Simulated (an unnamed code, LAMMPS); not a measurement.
**Glassy 70SiO2-12CaO-18Li2O (mol %) (95 atoms) in motion**

How do the atoms of glassy 70SiO2-12CaO-18Li2O (mol %) (95 atoms) move, and what local order do they keep?

Main program and level: unnamed code; Kohn-Sham DFT, PBE, PAW (set soft_2), plane waves.

Report form: the programs' logs are mostly left out.

## Step 1: Starting point

The cell holds 95 atoms: 23 Si, 4 Ca, 12 Li and 56 O. Its edges and angles: a = 10.693 Å, b = 10.693 Å, c = 10.693 Å, α = 90.0°, β = 90.0°, γ = 90.0°. 95 atoms (23 Si, 4 Ca, 12 Li, 56 O) placed at random at 2.37 g/cm³, melted at 4000 K for 10 ps at fixed volume with the Morse and Coulomb pair potential with partial charges (Pedone, Malavasi, Menziani, Cormack and Segre, J. Phys. Chem. B 110, 11780 (2006)). Quenched from 4000 K to 300 K at 50 K/ps and fixed volume, held 10 ps at zero pressure, then minimised at fixed cell.

Limits known from the start: The quench rate of 50 K/ps is orders of magnitude faster than experiment, which tends to freeze in extra defects. The network of bonds at the start is that of the classical potential that made the cell. The Brillouin zone is sampled at Γ only, in a cell whose shortest periodic width is 11 Å.

## Step 2: The classical run that made the cell

A classical potential supplies the starting structure, since it reaches far longer times than DFT.

This step: classical MD, Morse and Coulomb pair potential with partial charges (Pedone, Malavasi, Menziani, Cormack and Segre, J. Phys. Chem. B 110, 11780 (2006)) (LAMMPS 22 Jul 2025 - Update 4).

File in.lmp:

```
# melt-quench of Si23Ca4Li12O56
units metal
atom_style charge
boundary p p p
region box block 0 10.7690 0 10.7690 0 10.7690
create_box 4 box
mass 1 28.0850   # Si
mass 2 40.0780   # Ca
mass 3 6.9400   # Li
mass 4 15.9990   # O
create_atoms 1 random 23 798868 NULL overlap 1.5 maxtry 2000
create_atoms 2 random 4 798875 NULL overlap 1.5 maxtry 2000
create_atoms 3 random 12 798882 NULL overlap 1.5 maxtry 2000
create_atoms 4 random 56 798889 NULL overlap 1.5 maxtry 2000
pair_style hybrid/overlay pedone 5.5 coul/long 8.0
pair_coeff * * coul/long
pair_coeff 1 4 pedone 0.340554 2.006700 2.100000 1   # Si-O
pair_coeff 2 4 pedone 0.030211 2.241334 2.923245 5   # Ca-O
pair_coeff 3 4 pedone 0.001114 3.429506 2.681360 1   # Li-O
pair_coeff 4 4 pedone 0.042395 1.379316 3.618701 22   # O-O
set type 1 charge 2.4
set type 2 charge 1.2
set type 3 charge 0.6
set type 4 charge -1.2
kspace_style pppm 1.0e-4
neigh_modify delay 0 every 1 check yes
thermo_style custom step time temp pe press density
thermo_modify norm yes
timestep 0.002
thermo 100
min_style cg
minimize 1e-4 1e-4 200 2000
reset_timestep 0
velocity all create 4000 798869 mom yes dist gaussian
# [... 14 lines left out ...]
thermo 1666
fix md all npt temp 300 300 0.2 iso 0 0 2
run 5000 post no
unfix md
thermo 100
min_style cg
minimize 0 1e-3 2000 20000
write_dump all custom glass.dump id type xs ys zs modify sort id
```

On the command line:

```
lmp -in in.lmp -log none -nocite
```

## Step 3: Single point at the start

The forces at the start show how far the geometry lies from a minimum of this functional.

File input.yaml:

```yaml
crystal:
  lattice:
    - [10.69286, 0.0, 0.0]
    - [0.0, 10.69286, 0.0]
    - [0.0, 0.0, 10.69286]
  atoms:
    - { symbol: Si, position: [0.44565, 0.28944, 0.756] }
    - { symbol: Si, position: [0.66676, 0.1179, 0.87568] }
    - { symbol: Si, position: [0.22607, 0.13405, 0.10337] }
    - { symbol: Si, position: [0.67836, 0.26576, 0.27635] }
    - { symbol: Si, position: [0.40871, 0.83835, 0.79551] }
    - { symbol: Si, position: [0.42092, 0.33652, 0.18759] }
    - { symbol: Si, position: [0.93858, 0.85924, 0.90096] }
    - { symbol: Si, position: [0.789, 0.60227, 0.91155] }
    - { symbol: Si, position: [0.63248, 0.25318, 0.54967] }
    - { symbol: Si, position: [0.24395, 0.03952, 0.36632] }
    - { symbol: Si, position: [0.78089, 0.9447, 0.66421] }
    - { symbol: Si, position: [0.15524, 0.30826, 0.44078] }
    - { symbol: Si, position: [0.77459, 0.53394, 0.19857] }
    - { symbol: Si, position: [0.15187, 0.70544, 0.813] }
    - { symbol: Si, position: [0.20075, 0.72453, 0.19285] }
    - { symbol: Si, position: [0.51054, 0.47812, 0.93981] }
    - { symbol: Si, position: [0.25456, 0.082, 0.80326] }
    - { symbol: Si, position: [0.45047, 0.74341, 0.03955] }
    - { symbol: Si, position: [0.63738, 0.70173, 0.66789] }
    - { symbol: Si, position: [0.3733, 0.79762, 0.42811] }
    - { symbol: Si, position: [0.05939, 0.46733, 0.207] }
    - { symbol: Si, position: [0.04024, 0.44914, 0.91135] }
    - { symbol: Si, position: [0.62829, 0.76641, 0.28266] }
    - { symbol: Ca, position: [0.05436, 0.91173, 0.5899] }
    - { symbol: Ca, position: [0.94248, 0.97307, 0.23935] }
    - { symbol: Ca, position: [0.94342, 0.19472, 0.70686] }
    - { symbol: Ca, position: [0.42176, 0.49493, 0.50542] }
    - { symbol: Li, position: [0.18819, 0.59908, 0.5631] }
    - { symbol: Li, position: [0.74127, 0.9463, 0.10099] }
    - { symbol: Li, position: [0.71785, 0.01505, 0.40258] }
    - { symbol: Li, position: [0.90553, 0.15596, 0.44259] }
    - { symbol: Li, position: [0.09664, 0.94423, 0.04298] }
    - { symbol: Li, position: [0.17189, 0.31804, 0.6828] }
    - { symbol: Li, position: [0.76012, 0.33582, 0.01138] }
    - { symbol: Li, position: [0.69455, 0.50961, 0.44736] }
    - { symbol: Li, position: [0.93012, 0.14085, 0.01067] }
    - { symbol: Li, position: [0.45497, 0.02372, 0.5744] }
    - { symbol: Li, position: [0.47557, 0.00525, 0.06289] }
    - { symbol: Li, position: [0.77153, 0.36551, 0.79341] }
    - { symbol: O, position: [0.90674, 0.95522, 0.00673] }
    - { symbol: O, position: [0.49216, 0.62377, 0.96222] }
    - { symbol: O, position: [0.04177, 0.25358, 0.51981] }
    - { symbol: O, position: [0.34026, 0.70283, 0.5317] }
    - { symbol: O, position: [0.10143, 0.36847, 0.3109] }
    - { symbol: O, position: [0.42881, 0.41867, 0.82663] }
    - { symbol: O, position: [0.08203, 0.12474, 0.1182] }
    - { symbol: O, position: [0.28129, 0.03809, 0.21603] }
    - { symbol: O, position: [0.0453, 0.4231, 0.06135] }
    - { symbol: O, position: [0.35276, 0.97206, 0.75196] }
    - { symbol: O, position: [0.40203, 0.4216, 0.30242] }
    - { symbol: O, position: [0.6921, 0.62353, 0.29013] }
    - { symbol: O, position: [0.60685, 0.59281, 0.57752] }
    - { symbol: O, position: [0.08649, 0.82383, 0.89081] }
    - { symbol: O, position: [0.08939, 0.81516, 0.16799] }
    - { symbol: O, position: [0.64963, 0.43992, 0.90917] }
    - { symbol: O, position: [0.59912, 0.11422, 0.51292] }
    - { symbol: O, position: [0.12313, 0.57259, 0.87874] }
    - { symbol: O, position: [0.45212, 0.85897, 0.94166] }
    - { symbol: O, position: [0.91766, 0.5215, 0.23909] }
    - { symbol: O, position: [0.72691, 0.81456, 0.61412] }
    - { symbol: O, position: [0.29512, 0.7427, 0.8067] }
    - { symbol: O, position: [0.28132, 0.76416, 0.31416] }
    - { symbol: O, position: [0.77937, 0.16048, 0.2903] }
    - { symbol: O, position: [0.74662, 0.27633, 0.63699] }
    - { symbol: O, position: [0.65825, 0.32717, 0.41764] }
    - { symbol: O, position: [0.31059, 0.72985, 0.08704] }
    - { symbol: O, position: [0.31848, 0.21053, 0.75263] }
    - { symbol: O, position: [0.54656, 0.7691, 0.15168] }
    - { symbol: O, position: [0.72946, 0.38688, 0.19504] }
    - { symbol: O, position: [0.85178, 0.01891, 0.55871] }
    - { symbol: O, position: [0.24599, 0.18576, 0.40816] }
    - { symbol: O, position: [0.8733, 0.73007, 0.92426] }
    - { symbol: O, position: [0.54018, 0.23984, 0.22223] }
    - { symbol: O, position: [0.73282, 0.86927, 0.2762] }
    - { symbol: O, position: [0.52022, 0.78548, 0.71731] }
    - { symbol: O, position: [0.15143, 0.58402, 0.20621] }
    - { symbol: O, position: [0.46866, 0.41486, 0.06861] }
    - { symbol: O, position: [0.12496, 0.05973, 0.74263] }
    [... 11 atom lines left out ...]
    - { symbol: O, position: [0.51928, 0.78953, 0.38517] }
    - { symbol: O, position: [0.7579, 0.58825, 0.06229] }
    - { symbol: O, position: [0.63552, 0.05299, 0.0021] }
    - { symbol: O, position: [0.7067, 0.64654, 0.79204] }
    - { symbol: O, position: [0.21992, 0.41035, 0.52934] }
    - { symbol: O, position: [0.06983, 0.3328, 0.83055] }
kpoints:
  mp_grid: { grid: [1, 1, 1] }
hamiltonian:
  xc: pbe
scf:
  occupations: { method: fixed }
output:
  forces: true
```

On the command line:

```
dft run input.yaml --threads 4 --pin off --max-ram 8192MiB --backend cpu --events-out ev --progress --plain --runs-dir out
```

It took 9.8 s on 4 threads of Arm Neoverse V2, shared host; peak memory 1.3 GiB.

Read from the output:

```yaml
free_energy: -56230.3359 eV
free_energy_per_atom: -591.8983 eV/atom
scf_cycles: 9
r_m_s_force_component: 0.9703 eV/Å
longest_force: 3.284 eV/Å
fermi_energy: 3.729 eV
```

The r.m.s. force component of 0.97 eV/Å sets the starting point.

Neighbours are counted within 2.02 Å (O-Si), 2.52 Å (O-Li), 2.98 Å (O-Ca).

Length of the force by element and coordination:

```tsv
element	coordination	atoms	mean length of the force (eV/Å)	spread	least	most
Ca	all	4	0.984	0.584	0.235	1.87
Ca	5	2	0.915	0.0778	0.838	0.993
Ca	6	2	1.05	0.817	0.235	1.87
Li	all	12	0.686	0.260	0.289	1.27
Li	2	1	0.614	0	0.614	0.614
Li	3	7	0.675	0.274	0.393	1.27
Li	4	3	0.712	0.300	0.289	0.945
Li	5	1	0.756	0	0.756	0.756
O	all	56	1.64	0.819	0.151	3.10
O	2	25	1.05	0.559	0.151	2.68
O	3	23	1.95	0.682	0.491	3.07
O	4	5	2.56	0.410	1.96	3.10
O	5	3	2.63	0.277	2.36	3.01
Si	all	23	1.61	0.628	0.303	3.28
```

## Step 4: Dynamics at 300 K

A Langevin thermostat couples each atom to a heat bath, at the price of damped dynamics. The time step is 1.0 fs.

input.yaml, as its differences from that of step 3:

```diff
@@ -15 +15,8 @@
   forces: true
+md:
+  timestep: 1.0
+  n_steps: 346
+  ensemble: nvt_langevin
+  temperature: 300
+  initial_velocities: maxwell_boltzmann
+  seed: 9232
```

It took 36 min on 4 threads; peak memory 1.4 GiB; 2.3 h of CPU time.

The program notes that it switched symmetry off.

The trajectory, sampled:

```tsv
time (fs)	T (K)	potential (meV/atom)
0.0	297	0.0
23.0	351	-7.3
46.0	364	-10.5
69.0	354	-7.6
92.0	337	-6.9
115.0	341	-8.5
138.0	355	-6.6
161.0	353	-5.8
185.0	368	-11.3
208.0	321	-7.7
231.0	320	-9.8
254.0	337	-12.4
277.0	307	-12.0
300.0	340	-18.6
323.0	287	-15.6
346.0	266	-14.5
```

Mean square displacement from the first frame to the last: Si 0.045 Å², Ca 0.091 Å², Li 0.42 Å², O 0.10 Å².

The mean square displacement by time lag:

```tsv
time lag (fs)	Ca (Å²)	Li (Å²)	O (Å²)	Si (Å²)
1.0	1.8e-5	1.4e-4	5.1e-5	3.0e-5
15.0	0.00387	0.0269	0.00902	0.00497
22.0	0.00792	0.0511	0.0157	0.00814
36.0	0.0188	0.0984	0.0287	0.0125
51.0	0.0328	0.131	0.0408	0.0163
65.0	0.0465	0.149	0.0476	0.0192
72.0	0.0532	0.156	0.0509	0.0208
87.0	0.0667	0.167	0.0579	0.0241
101.0	0.0770	0.175	0.0633	0.0266
108.0	0.0812	0.179	0.0659	0.0281
122.0	0.0869	0.193	0.0700	0.0304
137.0	0.0891	0.218	0.0726	0.0313
151.0	0.0878	0.241	0.0746	0.0317
158.0	0.0859	0.249	0.0755	0.0319
173.0	0.0800	0.257	0.0772	0.0324
```

Over the second half of 346 fs the temperature averages 323 K, falling from about 340 to 290 K (means over the first and last quarter of that half). From first frame to last Li has the largest mean square displacement, 0.42 Å² at the end; the farthest move is 1.52 Å. The count of bonds goes from 153 in the first frame to 153 in the last, by one set of cutoffs: 7 pairs passed out of them and 7 came within. The run spans 0.35 ps, too short for its means to be equilibrium values.

## Step 5: Local order late in the run

The g(r) is a mean over the second half; what follows it is taken at the last frame.

Bonds before and after, by the cutoffs listed below:

```tsv
pair	bonds before	bonds after	mean before (Å)	mean after (Å)	spread before (Å)	spread after (Å)
O-Si	92	93	1.615	1.651	0.037	0.055
O-Li	39	36	2.033	2.008	0.091	0.166
O-Ca	22	24	2.457	2.486	0.101	0.224
```

Density 2.43 g/cm³, 12.87 Å³ an atom.

Mean of 14 frames. Pair distribution functions g(r), in bins of 0.2 Å:

```tsv
r (Å)	total	O-O	O-Si	O-Li	O-Ca	Si-Si	Si-Li
1.50	0.59	0.00	2.10	0.00	0.00	0.00	0.00
1.70	3.16	0.00	10.69	0.69	0.00	0.00	0.00
1.90	0.54	0.00	0.09	3.46	0.00	0.00	0.00
2.10	0.31	0.00	0.01	1.82	0.67	0.00	0.00
2.30	0.33	0.07	0.00	0.68	4.01	0.00	0.04
2.50	0.71	1.45	0.00	0.60	2.17	0.00	0.16
2.70	1.65	4.07	0.02	0.60	0.83	0.05	1.15
2.90	0.96	1.15	0.11	1.00	0.58	1.65	2.99
3.10	1.08	0.89	0.36	1.02	0.28	4.04	2.91
3.30	0.93	0.87	0.76	0.81	0.41	1.38	1.67
3.50	0.87	0.70	1.10	0.75	0.92	0.02	1.01
3.70	0.95	0.72	1.25	1.13	0.78	0.12	0.81
3.90	1.02	0.77	1.60	0.96	0.71	0.59	0.90
4.10	1.16	0.77	2.01	1.10	0.82	0.79	0.67
4.30	1.13	0.75	1.60	1.35	1.29	1.33	0.74
4.50	1.00	0.93	0.97	1.27	1.32	1.25	0.76
4.70	0.95	1.09	0.75	1.03	1.36	1.06	0.60
4.90	0.98	1.31	0.68	0.76	1.45	1.03	0.61
5.10	1.06	1.42	0.66	0.87	1.35	1.15	0.82
```

Bonds by pair of elements; cutoffs follow the first minimum of g(r), held within bounds set by covalent radii, and pairs that aren't listed don't count as bonded:

```tsv
pair A-B	cutoff (Å)	bonds	mean length (Å)	spread (Å)	shortest (Å)	B about A	A about B
O-Si	2.16	93	1.65	0.055	1.56	1.66	4.04
O-Li	2.43	36	2.01	0.166	1.73	0.643	3
O-Ca	3.12	24	2.49	0.224	2.18	0.429	6
```

How many atoms have how many bonded neighbours:

```tsv
element	mean	2	3	4	5	6
Ca	6	0	0	0	0	4
Li	3	2	9	0	1	0
O	2.73	27	18	10	1	0
Si	4.04	0	0	22	1	0
```

Bond angles (no mean is given where the spread exceeds 20°):

```tsv
angle	count	mean (°)	spread (°)
O-Si-O	142	109	9.5
O-Ca-O	60	-	-
Li-O-Si	47	113	16.2
O-Li-O	39	-	-
Si-O-Si	37	140	14.6
```

Oxygen atoms by the number of network formers (Si, P, Ge, B, Al, As, Ga) bound to them:

```tsv
network formers bound to O	O atoms	per cent
0	0	0
1	19	33.9
2	37	66.1
```

Network units: each former by its oxygen neighbours and how many of them bridge to another former:

```tsv
former	O neighbours	bridging O	atoms
Si	4	2	3
Si	4	3	13
Si	4	4	6
Si	5	5	1
```

Bond length by coordination (bonds to H left out):

```tsv
element	coordination	atoms	mean bond length (Å)
Li	2	2	1.96
Li	3	9	2.00
Li	5	1	2.10
O	2	27	1.67
O	3	18	1.91
O	4	10	2.05
O	5	1	2.04
Si	4	22	1.65
Si	5	1	1.74
```

Rings of the network by King's shortest-path rule, up to 12 atoms, one path for each pair of neighbours; H, halogens, alkali and alkaline-earth atoms are left out, and the last column divides by all other atoms, bonded or not:

```tsv
ring size (atoms)	rings	per network atom
8	4	0.051
10	4	0.051
12	6	0.076
```

For some of the pairs, g(r) has its first main peak near 2.7 Å (O-O), 1.6 Å (O-Si), 1.9 Å (O-Li), 2.3 Å (O-Ca), 3.1 Å (Si-Si) and 3.0 Å (Si-Li). By these cutoffs all Ca atoms have 6, 75 % of Li atoms have 3, 48 % of O atoms have 2 and 96 % of Si atoms have 4 bonded neighbours. The O-Si-O angle averages 109° with a spread of 10°. 66 % of the oxygens bridge two formers (Si) and 34 % are non-bridging. The commonest Si unit has 4 oxygens, 3 of them shared with other formers (13 of 23 atoms). Rings of 12 atoms are the most common (43 % of those counted); sizes run from 8 to 12, where the search stops.

[end of part 1 of 2]

[Logs are printed without paths, hosts, clocks, repeated set-up lines and the standing remarks that a program may print on its own settings, such as how far it seeks lower states.]

[Hosts, paths, dates, database ids (printed as entryN), source tags and the programs' standing remarks are cut or masked in the printed files.]
